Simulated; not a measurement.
**BaMn2P2: Hubbard U from linear response**

Aim: a Hubbard U for Mn in BaMn2P2 from linear response.

Program: an electronic-structure code. Level of theory: functionals named at each step; plane waves, collinear spin, no spin–orbit coupling. Results are calculated unless marked as measured.

Most raw output is cut from this account.

In doubt: warnings of the run leave room for a lower electronic state (in some of the runs), so energies may not be the lowest and differences between runs may mislead.

## 1. Set-up

The structure is tetragonal, space group I4/mmm (No. 139). Conventional cell: a = 4.037 Å, b = 4.037 Å, c = 13.061 Å, α = 90.00°, β = 90.00°, γ = 90.00°. Ba has 8 P at 3.41 Å nearest. Mn has 4 P at 2.46 Å nearest. Nearest to P lie 4 Mn at 2.46 Å and 4 Ba at 3.41 Å. Farther neighbours are not listed.

## 2. The reference order

The response depends on the magnetic state, so a state is chosen first.

2 starts were run under PBE; the lowest per atom is taken, and its run is shown. Energies are taken at zero occupation width.

input.yaml

```yaml
crystal:
  lattice:
    - [-2.0185, 2.0185, 6.5305]
    - [2.0185, -2.0185, 6.5305]
    - [2.0185, 2.0185, -6.5305]
  atoms:
    - { symbol: Ba, position: [0.0, 0.0, 0.0] }
    - { symbol: Mn, position: [0.75, 0.25, 0.5], spin: 3.5 }
    - { symbol: Mn, position: [0.25, 0.75, 0.5], spin: -3.5 }
    - { symbol: P, position: [0.357, 0.357, 0.0] }
    - { symbol: P, position: [0.643, 0.643, 0.0] }
magnetization:
  spin_polarized: true
kpoints:
  mp_grid: { grid: [13, 13, 13] }
hamiltonian:
  xc: pbe
scf:
  occupations: { method: fermi_dirac, width: 0.09 }
output:
  eigenvalues: true
  write_density: true
  write_potential: true
  elf: true
  volumetric_format: npy
```

The run is started by

```console
$ dft run input.yaml --threads 2 --pin off --max-ram 5120MiB --backend cpu --events-out ev --progress --plain --runs-dir out
```

Elapsed: 2.4 min, on 2 threads of Arm Neoverse V2, shared host; peak memory 1.2 GiB.

| start | atoms | final state | energy (meV an atom) |
| --- | --- | --- | --- |
| parallel ++ | 5 | ferromagnetic | 147.1 |
| compensated +− | 5 | antiferromagnetic | 0.0 |

Spin moment in the sphere by atom:

| atom | spin moment in the sphere (μB) |
| --- | --- |
| Ba1 | 0.00 |
| Mn2 | 3.28 |
| Mn3 | -3.28 |
| P4 | 0.00 |
| P5 | 0.00 |

Spin density of the compensated +− start:

Spin density in the ac plane of the conventional cell at fractional y = 0.000, with atoms of Ba and Mn and P within 0.2 Å of it.

Ten even steps from '0' (-4.8 e/Å³) to '9' (4.8 e/Å³), each cell a mean:
```
55555555555555
55555555555555
55555555555555
55555555555555
55555555555555
55555689755555
55555578655555
54455555555445
54444555554444
54444555544445
55555555555555
55555555555555
55555555555555
55555555555555
55555555555555
55555444445555
55554444444555
55444310244445
55444421344445
55444444444445
55544444444455
55555555555555
55555555555555
55555555555555
```
Columns run along a (4.0 Å), rows up along c (13.1 Å), edges of the conventional cell, whose origin can differ from the input's. Atoms in or near the plane, at fractional coordinates: Ba at (0.00, 0.00), Mn at (0.50, 0.75), Mn at (0.50, 0.25), P at (0.00, 0.36), P at (0.00, 0.64).

## 3. PBE

A run without U, to see what the plain functional makes of this start.

input.yaml

```yaml
crystal:
  lattice:
    - [-2.0185, 2.0185, 6.5305]
    - [2.0185, -2.0185, 6.5305]
    - [2.0185, 2.0185, -6.5305]
  atoms:
    - { symbol: Ba, position: [0.0, 0.0, 0.0] }
    - { symbol: Mn, position: [0.75, 0.25, 0.5], spin: 3.6 }
    - { symbol: Mn, position: [0.25, 0.75, 0.5], spin: -3.6 }
    - { symbol: P, position: [0.357, 0.357, 0.0] }
    - { symbol: P, position: [0.643, 0.643, 0.0] }
magnetization:
  spin_polarized: true
kpoints:
  mp_grid: { grid: [14, 14, 14] }
hamiltonian:
  xc: pbe
scf:
  occupations: { method: fermi_dirac, width: 0.1 }
output:
  eigenvalues: true
```

The job ended after 2.2 min (2 threads; peak memory 1.4 GiB).

Read from the output:

```
magnetization  : 0 μB
final state    : antiferromagnetic
largest moment : 3.279 μB
```

## 4. A changed input

The input is changed on purpose, to see how the run answers a poor choice.

input.yaml, as its differences from that of step 3:

```diff
@@ -6,3 +6,3 @@
   atoms:
-    - { symbol: Ba, position: [0.0, 0.0, 0.0] }
+    - { symbol: Ba, position: [0.643, 0.76685435, 0.12385435] }
     - { symbol: Mn, position: [0.75, 0.25, 0.5], spin: 3.6 }
@@ -19,2 +19,3 @@
   occupations: { method: fermi_dirac, width: 0.1 }
+  max_iter: 60
 output:
```

Elapsed: 4.2 min, on 2 threads; peak memory 3.5 GiB.

The run was stopped unfinished when the time set aside for it ran out, so what it printed is not taken as a result.

## 5. PBE, one cell

The cheapest recipe shifts the site in the one cell.

input.yaml, as its differences from that of step 4:

```diff
@@ -6,3 +6,3 @@
   atoms:
-    - { symbol: Ba, position: [0.643, 0.76685435, 0.12385435] }
+    - { symbol: Ba, position: [0.0, 0.0, 0.0] }
     - { symbol: Mn, position: [0.75, 0.25, 0.5], spin: 3.6 }
@@ -14,8 +14,8 @@
 kpoints:
-  mp_grid: { grid: [14, 14, 14] }
+  mp_grid: { grid: [10, 10, 10] }
 hamiltonian:
   xc: pbe
+  hubbard: { sites: [{ species: Mn, l: d, u_eff: linear-response }] }
 scf:
   occupations: { method: fermi_dirac, width: 0.1 }
-  max_iter: 60
 output:
```

The job ended after 4 min (2 threads; peak memory 0.96 GiB; 8 min of CPU time).

The response of each shell:

| site | electrons | χ₀ (1/eV) | χ (1/eV) | U (eV) |
| --- | --- | --- | --- | --- |
| Mn2 | 5.720 | -0.6432 | -0.1690 | 4.30 |
| Mn3 | 5.720 | -0.6432 | -0.1690 | 4.30 |

For Mn2 the on-site elements alone give 1/χ₀ − 1/χ = 4.36 eV, the inverses of the full matrices 4.08 eV, and the program reports 4.30 eV, after an interpolation towards a dense mesh that it makes on unshifted meshes and on single cells of several shells. The state, moments and gap printed next belong to the closing SCF at this U.

Read from the output:

* magnetization: 0 μB
* final state: antiferromagnetic
* largest moment: 4.068 μB

U on Mn is 4.30 eV. All images of the site are shifted together here, so the value is not converged.

## 6. PBE, q-mesh 2×2×2

A mesh of wavevectors stands for a supercell in which the shifted site is farther from its images.

input.yaml, as its differences from that of step 5:

```diff
@@ -17,3 +17,5 @@
   xc: pbe
-  hubbard: { sites: [{ species: Mn, l: d, u_eff: linear-response }] }
+  hubbard:
+    sites: [{ species: Mn, l: d, u_eff: linear-response }]
+    lr: { qmesh: [2, 2, 2] }
 scf:
```

Elapsed: 12 min, on 2 threads; peak memory 3.7 GiB.

The response of each shell:

| site | electrons | χ₀ (1/eV) | χ (1/eV) | U (eV) |
| --- | --- | --- | --- | --- |
| Mn2 | 5.720 | -0.7818 | -0.1767 | 4.36 |
| Mn3 | 5.720 | -0.7818 | -0.1767 | 4.36 |

For Mn2 the on-site elements alone give 1/χ₀ − 1/χ = 4.38 eV, the inverses of the full matrices 4.34 eV, and the program reports 4.36 eV, after an interpolation towards a dense mesh that it makes on unshifted meshes and on single cells of several shells. The state, moments and gap printed next belong to the closing SCF at this U.

Read from the output:

```yaml
magnetization: 0 μB
final_state: antiferromagnetic
largest_moment: 4.073 μB
```

U on Mn is 4.36 eV here against 4.30 eV (+1 %) in the run that differs in the way the response is sampled alone (PBE, one cell), at 2.9 times its CPU time.

## 7. PBE, shifted q-mesh 2×2×2

A mesh of wavevectors stands for a supercell in which the shifted site is farther from its images; shifted off q = 0, it leaves out the wavevector at which all images move together.

input.yaml, as its differences from that of step 6:

```diff
@@ -14,3 +14,3 @@
 kpoints:
-  mp_grid: { grid: [10, 10, 10] }
+  mp_grid: { grid: [12, 12, 12] }
 hamiltonian:
@@ -19,3 +19,3 @@
     sites: [{ species: Mn, l: d, u_eff: linear-response }]
-    lr: { qmesh: [2, 2, 2] }
+    lr: { qmesh: [2, 2, 2], qmesh_shift: [0.5, 0.5, 0.5] }
 scf:
```

Elapsed: 14 min, on 2 threads; peak memory 4.7 GiB.

The run was stopped unfinished when the time set aside for it ran out, so what it printed is not taken as a result.

## 8. Side by side

2 further runs (PBE, one cell, self-consistent and PBE, q-mesh 2×2×2, all-electron-atomic projectors) did not converge, ran out of time or were refused, and are not shown.

| run | k-mesh | state of the response | U(Mn) (eV) | largest moment at that U (μB) | CPU time |
| --- | --- | --- | --- | --- | --- |
| PBE | 14×14×14 | - | 0 | 3.28 | 4.4 min |
| PBE, one cell | 10×10×10 | chosen order | 4.30 | 4.07 | 8 min |
| PBE, q-mesh 2×2×2 | 10×10×10 | chosen order | 4.36 | 4.07 | 23 min |

## 9. Outcome

```
U(Mn), one-shot value on the finest mesh : 4.36 eV
range of U(Mn) over these recipes        : 4.30 to 4.36 eV
```

**Reading.** Linear response puts U for Mn in BaMn2P2 at 4.4 eV (PBE, q-mesh 2×2×2), and the recipes tried spread from 4.3 to 4.4 eV. The cheapest one-shot value (PBE, one cell) is 4.30 eV and that on the finest mesh (PBE, q-mesh 2×2×2) 4.36 eV, -1 % apart, at 2.9 times the CPU time. The magnetic states on which the responses were measured: chosen order; 2 starts finished among the 2 run to choose the order.

[Logs and program files are shortened in this print: banners, set-up blocks, solver, clock and traceback lines can be left out without a mark of their own.]

[Logs are printed without paths, hosts, clocks, repeated set-up lines and the standing remarks that a program may print on its own settings, such as how far it seeks lower states.]

[Hosts, paths, dates, database ids (printed as entryN), source tags and the programs' standing remarks are cut or masked in the printed files.]

[Where a cell is said to come from a database of computed structures, the database is the Materials Project.]
